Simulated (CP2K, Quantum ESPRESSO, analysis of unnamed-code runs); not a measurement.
**LiF (Fm-3m):Ag_Li, a ladder of methods on one cell (CP2K)**

Question: at which Fermi levels does Ag_Li in LiF (Fm-3m) change its charge, and how much of the answer depends on the basis and the functional? The model is a cell of 64 host atoms with 1 Li taken out and 1 Ag put in.

Method: CP2K Gaussian and plane waves DFT, PBEsol, SR-DZVP basis, GTH potentials; charged supercells in a uniform background, point-charge correction with alignment at far sites; energies and band edges count from a defect-free reference that was run again at each level, in CP2K 2026.2.

## 1. Starting point

The cell holds 64 atoms: 31 Li, 32 F and 1 Ag. Its edges and angles: a = 8.167 Å, b = 8.167 Å, c = 8.167 Å, α = 90.0°, β = 90.0°, γ = 90.0°. It derives from LiF (space group Fm-3m). Nearest the centre at fractional (0.498, 0.498, 0.499): Ag57 at 0.00 Å, F46 at 2.01 Å, F63 at 2.02 Å, F61 at 2.02 Å, F53 at 2.02 Å, F31 at 2.02 Å, F62 at 2.02 Å, Li58 at 2.85 Å.

Known beforehand: the electronic dielectric constant, 2.08, and the static one, 9.41, from a response run on this crystal (DFPT, PBEsol, Quantum ESPRESSO) at that run's own cell.

The cell's shortest repeat is 8.2 Å.

The lattice is that of the generated start and is not relaxed at this level, so the cell is under some stress. The defect cells started from host positions that belonged to a slightly different cell and were relaxed from there (far atoms can keep part of that offset, which is not corrected); the defect-free reference was therefore run again, with its atoms relaxed in this cell from the symmetric sites after random displacements of about 0.02 Å, and all energies, band edges, site potentials and the largest displacements by state count from it. The distances above are those of the first positions.

## 2. Band edges

Levels are counted from the valence top, which comes from the defect-free supercell, zone centre alone; the energy of the host comes from the defect-free supercell at the defects' own k-points, so that the host's part of the sampling error cancels.

The reference run again (same program, basis, grids and k-point as the defect cells; input and log not shown here) gives a total energy of -27618.511 eV, 0.357 eV below the mismatched cell, a highest filled level at -0.681 eV and a lowest empty one at 7.820 eV on its own zero.

The gap at this level is 8.50 eV.

Test of the sampling: at the zone centre alone the host's energy lies 3 meV an atom above its value on a dense mesh of the primitive cell, both taken in plane waves, close enough for the relaxations.

## 3. Relaxing each charge state

Each state starts from the atoms near the defect displaced at random, so that no symmetry of the ideal site is imposed. An odd electron count needs spin polarisation, and the total moment is held fixed to keep the state apart from its neighbours in spin. Charge −1 is shown in full.

The input, defect.inp:

```
&GLOBAL
  PROJECT defect
  RUN_TYPE GEO_OPT
  PRINT_LEVEL LOW
&END GLOBAL
&FORCE_EVAL
  METHOD QS
  &DFT
    BASIS_SET_FILE_NAME BASIS_MOLOPT
    POTENTIAL_FILE_NAME GTH_POTENTIALS
    UKS T
    MULTIPLICITY 2
    CHARGE -1
    &MGRID
      CUTOFF 500
      REL_CUTOFF 45
      NGRIDS 5
    &END MGRID
    &QS
      METHOD GPW
      EPS_DEFAULT 1.0E-10
      EXTRAPOLATION USE_PREV_P
    &END QS
    &SCF
      SCF_GUESS ATOMIC
      EPS_SCF 1.0E-5
      MAX_SCF 150
      ADDED_MOS 16 16
      CHOLESKY OFF
      EPS_EIGVAL 1.0E-7
      &DIAGONALIZATION ON
        ALGORITHM STANDARD
      &END DIAGONALIZATION
      &MIXING ON
        METHOD BROYDEN_MIXING
        ALPHA 0.2
        BETA 1.5
        NBUFFER 8
      &END MIXING
      &SMEAR ON
        METHOD FERMI_DIRAC
        ELECTRONIC_TEMPERATURE [K] 116.045
        FIXED_MAGNETIC_MOMENT 1
      &END SMEAR
    &END SCF
    &XC
      &XC_FUNCTIONAL
        &GGA_X_PBE_SOL
        &END GGA_X_PBE_SOL
        &GGA_C_PBE_SOL
        &END GGA_C_PBE_SOL
      &END XC_FUNCTIONAL
    &END XC
    &PRINT
      &KPOINTS ON
      &END KPOINTS
      &MULLIKEN ON
        &EACH
          QS_SCF 0
          GEO_OPT 0
          CELL_OPT 0
          MD 0
        &END EACH
        ADD_LAST NUMERIC
      &END MULLIKEN
      &MO ON
        ENERGIES T
        OCCUPATION_NUMBERS T
        &EACH
          QS_SCF 0
          GEO_OPT 0
          CELL_OPT 0
          MD 0
        &END EACH
        ADD_LAST NUMERIC
      &END MO
      &E_DENSITY_CUBE ON
        STRIDE 2 2 2
        &EACH
          QS_SCF 0
          GEO_OPT 0
          CELL_OPT 0
          MD 0
        &END EACH
        ADD_LAST NUMERIC
      &END E_DENSITY_CUBE
      &V_HARTREE_CUBE ON
        STRIDE 2 2 2
        &EACH
          QS_SCF 0
          GEO_OPT 0
          CELL_OPT 0
          MD 0
        &END EACH
        ADD_LAST NUMERIC
      &END V_HARTREE_CUBE
    &END PRINT
  &END DFT
  &SUBSYS
    &CELL
      A 8.1668544000 0.0000000000 0.0000000000
      B 0.0000000000 8.1668544000 0.0000000000
      C 0.0000000000 0.0000000000 8.1668544000
      PERIODIC XYZ
    &END CELL
    &COORD
      Li  0.0385457281 0.0376028531 0.0384184000
      Li  0.0402997281 2.0537058531 2.0546884000
      Li  2.0544267281 0.0387648531 2.0550274000
      Li  2.0551257281 2.0529908531 0.0386724000
      F   0.0379537281 0.0391098531 2.0545574000
      F   0.0379587281 2.0552528531 0.0385174000
      F   2.0541057281 0.0396088531 0.0383784000
      F   2.0745568905 2.0224907218 2.0227945990
      Li  0.0400837281 0.0386168531 4.0710524000
      Li  0.0395397281 2.0543608531 6.0867804000
      Li  2.0554257281 0.0385088531 6.0864784000
      Li  2.1020912257 2.0634686684 4.0584258147
      F   0.0380157281 0.0391998531 6.0866144000
      F   0.0380267281 2.0552488531 4.0705134000
      F   2.0539067281 0.0392198531 4.0704044000
      F   2.0571535228 2.0451485560 6.1354560840
      Li  0.0388637281 4.0688348531 0.0382994000
      Li  0.0384417281 6.0858048531 2.0554484000
      Li  2.0117685893 4.0841021350 2.0758753221
      Li  2.0551407281 6.0851048531 0.0383224000
      F   0.0379387281 4.0711458531 2.0545224000
      F   0.0379167281 6.0872778531 0.0384344000
      F   2.0539787281 4.0710788531 0.0384344000
      F   2.0560278091 6.0699138462 2.1013702812
      Li  0.0481178680 4.1131305914 4.0456272877
      Li  0.0388167281 6.0860198531 6.0858334000
      Li  2.0471308508 4.0817160448 6.0381748520
      Li  2.0293260627 6.0595832542 4.1044782220
      F   0.0379127281 4.0711098531 6.0866024000
      F   0.0380097281 6.0872218531 4.0705344000
      F   2.0166747615 4.0875250782 4.0995881308
      F   2.0449137897 6.0388705266 6.0953388373
      Li  4.0713957281 0.0380348531 0.0380434000
      Li  4.0235711609 2.0560526557 2.0357704676
      Li  6.0868087281 0.0383808531 2.0543214000
      Li  6.0875597281 2.0539128531 0.0382514000
      F   4.0700707281 0.0391018531 2.0546074000
      F   4.0700477281 2.0552018531 0.0383374000
      F   6.0860877281 0.0391208531 0.0384804000
      F   6.0464441160 2.0626071276 2.0842336533
      Li  4.0917276846 0.0365032136 4.1168149081
      Li  4.0834007260 2.0173195288 6.0558211073
      Li  6.0873107281 0.0387818531 6.0867204000
      Li  6.1237575483 2.0550309756 4.1053567648
      F   4.0699447281 0.0391358531 6.0865754000
      F   4.1097175881 2.0503515152 4.1006883060
      F   6.0864977281 0.0391288531 4.0705974000
      F   6.1311833849 2.0340563504 6.0822541469
      Li  4.0897713258 4.1005543147 0.0727381574
      Li  4.0353199718 6.0683747423 2.0854094725
      Li  6.0528812809 4.0832958069 2.0212239300
      Li  6.0875327281 6.0855148531 0.0388124000
      F   4.0257871564 4.0549232233 2.0377495043
      F   4.0700497281 6.0871518531 0.0384194000
      F   6.0860587281 4.0712208531 0.0384904000
      F   6.1024826821 6.0567070369 2.0185167614
      Ag  4.0685781253 4.0364703825 4.1083035997
      Li  4.0395072221 6.0580216260 6.0594834276
      Li  6.1102886014 4.0488982314 6.1252728626
      Li  6.0414201127 6.0779757111 4.0849998869
      F   4.1076431490 4.0580055806 6.1166593956
      F   4.0949128011 6.0593224828 4.1036501707
      F   6.1105579626 4.0898558456 4.0310878592
      F   6.0849241802 6.0761356766 6.1353518241
    &END COORD
    &KIND Li
      BASIS_SET DZVP-MOLOPT-SR-GTH-q3
      POTENTIAL GTH-PBE-q3
    &END KIND
    &KIND F
      BASIS_SET DZVP-MOLOPT-SR-GTH-q7
      POTENTIAL GTH-PBE-q7
    &END KIND
    &KIND Ag
      BASIS_SET DZVP-MOLOPT-SR-GTH-q11
      POTENTIAL GTH-PBE-q11
    &END KIND
    &PRINT
      &ATOMIC_COORDINATES ON
      &END ATOMIC_COORDINATES
      &CELL ON
      &END CELL
    &END PRINT
  &END SUBSYS
  &PRINT
    &FORCES ON
    &END FORCES
  &END PRINT
&END FORCE_EVAL
&MOTION
  &GEO_OPT
    OPTIMIZER BFGS
    MAX_ITER 80
    MAX_FORCE [eV*angstrom^-1] 0.04
    RMS_FORCE [eV*angstrom^-1] 0.04
    MAX_DR 5.0E-2
    RMS_DR 3.0E-2
  &END GEO_OPT
  &PRINT
    &TRAJECTORY ON
    &END TRAJECTORY
    &CELL ON
    &END CELL
    &FORCES ON
    &END FORCES
    &RESTART OFF
    &END RESTART
    &RESTART_HISTORY OFF
    &END RESTART_HISTORY
  &END PRINT
&END MOTION
```

The run is started by

```console
$ OMP_NUM_THREADS=1 cp2k.psmp -i defect.inp -o defect.out
```

Numbers of over 12 decimals in the logs are rounded to 6 here.

Log:

```text
CP2K| version string:                                       CP2K version 2026.2
 CP2K| Input file name                                                defect.inp

[...]
GLOBAL| Basis set file name                                        BASIS_MOLOPT
 GLOBAL| Potential file name                                      GTH_POTENTIALS
[...]
GLOBAL| Project name                                                     defect
 GLOBAL| Run type                                                        GEO_OPT
[...]
GLOBAL| Total number of message passing processes                             1
 GLOBAL| Number of threads for this process                                    1
[...]
CELL| Volume [angstrom^3]:                                           544.708859
 CELL| Vector a [angstrom]:       8.167     0.000     0.000   |a| =     8.166854
 CELL| Vector b [angstrom]:       0.000     8.167     0.000   |b| =     8.166854
 CELL| Vector c [angstrom]:       0.000     0.000     8.167   |c| =     8.166854
 CELL| Angle (b,c), alpha [degree]:                                    90.000000
 CELL| Angle (a,c), beta  [degree]:                                    90.000000
 CELL| Angle (a,b), gamma [degree]:                                    90.000000
 CELL| Numerically orthorhombic:                                             YES
 CELL| Periodicity                                                           XYZ

[...]
TOTAL NUMBERS AND MAXIMUM NUMBERS

  Total number of            - Atomic kinds:                                   3
                             - Atoms:                                         64
                             - Shell sets:                                    64
                             - Shells:                                       291
                             - Primitive Cartesian functions:                320
                             - Cartesian basis functions:                    664
                             - Spherical basis functions:                    627

  Maximum angular momentum of- Orbital basis functions:                        3
                             - Local part of the GTH pseudopotential:          6
                             - Non-local part of the GTH pseudopotential:      4

 MODULE QUICKSTEP: ATOMIC COORDINATES IN ANGSTROM

   Atom Kind Element         X             Y             Z       Z(eff)     Mass
[... as in the input ...]

 SCF PARAMETERS         Density guess:                                    ATOMIC
                        --------------------------------------------------------
                        max_scf:                                             150
                        max_scf_history:                                       0
                        max_diis:                                              4
                        --------------------------------------------------------
                        eps_scf:                                        1.00E-05
                        eps_scf_history:                                0.00E+00
                        eps_diis:                                       1.00E-01
                        eps_eigval:                                     1.00E-07
                        --------------------------------------------------------
                        level_shift [a.u.]:                             0.000000
                        added MOs                                        16   16
                        --------------------------------------------------------
                        Mixing method:                            BROYDEN_MIXING
                                                charge density mixing in g-space
                        --------------------------------------------------------
                        Smear method:                                FERMI_DIRAC
                        Electronic temperature [K]:                        116.0
                        Electronic temperature [a.u.]:                  3.67E-04
                        Accuracy threshold:                             1.00E-10
                        Fixed magnetic moment set to:                        1.0
                        --------------------------------------------------------
                        No outer SCF

 BFGS| Use rational function optimization for step estimation:                NO
 BFGS| Use model Hessian for initial guess:                                  YES
 BFGS| Restart Hessian:                                                       NO
 BFGS| Trust radius:                                                       0.472

[...]
***                     STARTING GEOMETRY OPTIMIZATION                      ***
 ***                                   BFGS                                  ***
[...]
Extrapolation method: initial_guess

 Spin 1

 Number of electrons:                                                        165
 Number of occupied orbitals:                                                165
 Number of molecular orbitals:                                               181

 Spin 2

 Number of electrons:                                                        164
 Number of occupied orbitals:                                                164
[...]
***                    GEOMETRY OPTIMIZATION COMPLETED                      ***
[...]
write_final_structure: Optimization converged, writing XYZ file gladly:
  defect-FINAL-1_19.xyz

 write_final_structure: Optimization converged, writing CIF file gladly:
  defect-FINAL-1_19.cif

 write_final_structure: Done!

                    Reevaluating energy at the minimum

 Extrapolation method: previous_p

 Spin 1

 Number of electrons:                                                        165
 Number of occupied orbitals:                                                165
 Number of molecular orbitals:                                               181

 Spin 2

 Number of electrons:                                                        164
 Number of occupied orbitals:                                                164
 Number of molecular orbitals:                                               180

 Number of orbital functions:                                                627
 Number of independent orbital functions:                                    627

 SCF WAVEFUNCTION OPTIMIZATION

  Step     Update method    Convergence         Total energy    Change
  ------------------------------------------------------------------------------
     1 Broy./Diag. 0.20E+00     0.00001529     -1044.0687091994 -1.04E+03
     2 Broy./Diag. 0.20E+00     0.00000093     -1044.0687547295 -4.55E-05

  *** SCF run converged in     2 steps ***

  Electronic density on regular grids:       -328.9999999823        0.0000000177
  Core density on regular grids:              327.9999999785       -0.0000000215
  Total charge density on r-space grids:       -1.0000000038
  Total charge density g-space grids:          -1.0000000038

  Overlap energy of the core charge distribution:               5.97e-11
  Self energy of the core charge distribution:              -2314.642245
  Core Hamiltonian energy:                                    612.880069
  Hartree energy:                                             868.586547
  Exchange-correlation energy:                               -210.893126
  Electronic entropic energy:                                  -0.000000
  Fermi energy:                                                 0.271066

  Total energy:                                             -1044.068755
  Total energy (extrapolated to T->0):                      -1044.068755

 MO| ALPHA EIGENVALUES AND OCCUPATION NUMBERS
 MO|
 MO|  Index      Eigenvalue [a.u.]        Eigenvalue [eV]             Occupation
 [... lower levels ...]
 MO|    156              -0.019120              -0.520291               1.000000
 MO|    157              -0.016496              -0.448886               1.000000
 MO|    158              -0.016443              -0.447440               1.000000
 MO|    159              -0.016269              -0.442700               1.000000
 MO|    160               0.061213               1.665704               1.000000
 MO|    161               0.061461               1.672435               1.000000
 MO|    162               0.061463               1.672480               1.000000
 MO|    163               0.098072               2.668668               1.000000
 MO|    164               0.099309               2.702342               1.000000
 MO|    165               0.230417               6.269960               1.000000
[...]
MO| Sum:                                                             165.000000
 MO| E(Fermi):            0.309308 a.u.          8.416694 eV
 MO| Band gap:            0.090608 a.u.          2.465581 eV

 MO| BETA EIGENVALUES AND OCCUPATION NUMBERS
 MO|
 MO|  Index      Eigenvalue [a.u.]        Eigenvalue [eV]             Occupation
 [... lower levels ...]
[...]
MO|    176               0.405324              11.029415               0.000000
 MO|    177               0.406526              11.062138               0.000000
 MO|    178               0.406684              11.066443               0.000000
 MO|    179               0.407232              11.081351               0.000000
 MO|    180               0.414134              11.269162               0.000000
 MO| Sum:                                                             164.000000
 MO| E(Fermi):            0.232824 a.u.          6.335461 eV
 MO| Band gap:            0.140953 a.u.          3.835539 eV

  Integrated spin density:                                          0.9999999999
  Integrated absolute spin density:                                 1.0366105966

 The sum of alpha and beta density is written in Cube    file format to the file:

 defect-ELECTRON_DENSITY-1_19.cube

 The spin density is written in Cube    file format to the file:

 defect-SPIN_DENSITY-1_19.cube

 !-----------------------------------------------------------------------------!
                     Mulliken Population Analysis

 #  Atom  Element  Kind  Atomic population (alpha,beta) Net charge  Spin moment
       1     Li       1         1.242573     1.165329     0.592098     0.077243
       2     Li       1         1.157286     1.163494     0.679221    -0.006208
       3     Li       1         1.157051     1.163648     0.679302    -0.006597
       4     Li       1         1.158445     1.164179     0.677376    -0.005733
       5     F        2         3.835537     3.837389    -0.672926    -0.001851
       6     F        2         3.835460     3.837431    -0.672891    -0.001972
       7     F        2         3.835480     3.837441    -0.672920    -0.001961
       8     F        2         3.834883     3.838925    -0.673808    -0.004041
       9     Li       1         1.205344     1.188689     0.605967     0.016655
      10     Li       1         1.157798     1.164506     0.677696    -0.006708
[...]
60     Li       1         1.216756     1.167114     0.616130     0.049642
      61     F        2         3.791450     3.805857    -0.597307    -0.014406
      62     F        2         3.794992     3.807945    -0.602937    -0.012953
      63     F        2         3.794357     3.807386    -0.601743    -0.013029
      64     F        2         3.834304     3.838909    -0.673212    -0.004605
 # Total charge and spin      165.000000   164.000000    -1.000000     1.000000

 !-----------------------------------------------------------------------------!

 ENERGY| Total FORCE_EVAL ( QS ) energy [hartree]          -1044.068755
```

Elapsed: 2.3 h, on 1 thread of Arm Neoverse V1, shared host; peak memory 2.1 GiB.

The trajectory file begins after the first move, so step 0 below is not the start; the moves count from the displaced start. The last entry is the final structure solved once more.

(Continued in part 2 of 2.)

[Logs are printed without paths, hosts, clocks, repeated set-up lines and the standing remarks that a program may print on its own settings, such as how far it seeks lower states.]

[Hosts, paths, dates, database ids (printed as entryN), source tags and the programs' standing remarks are cut or masked in the printed files.]

[For some hosts the program warned that the k-mesh of the response run may be too coarse for force constants and the static dielectric constant; such warnings are not shown here.]

[Charge tables in the logs are Mulliken or Hirshfeld populations, whose sizes and signs can differ; where basis functions stand at a vacancy, SIESTA counts their charge against the missing atom's valence.]

[In relaxation paths of CP2K, step 0 can be the structure after the first move, since the trajectory file begins there, and the last row can be the final structure solved once more.]

[This study's Quantum ESPRESSO runs used version 7.5.]
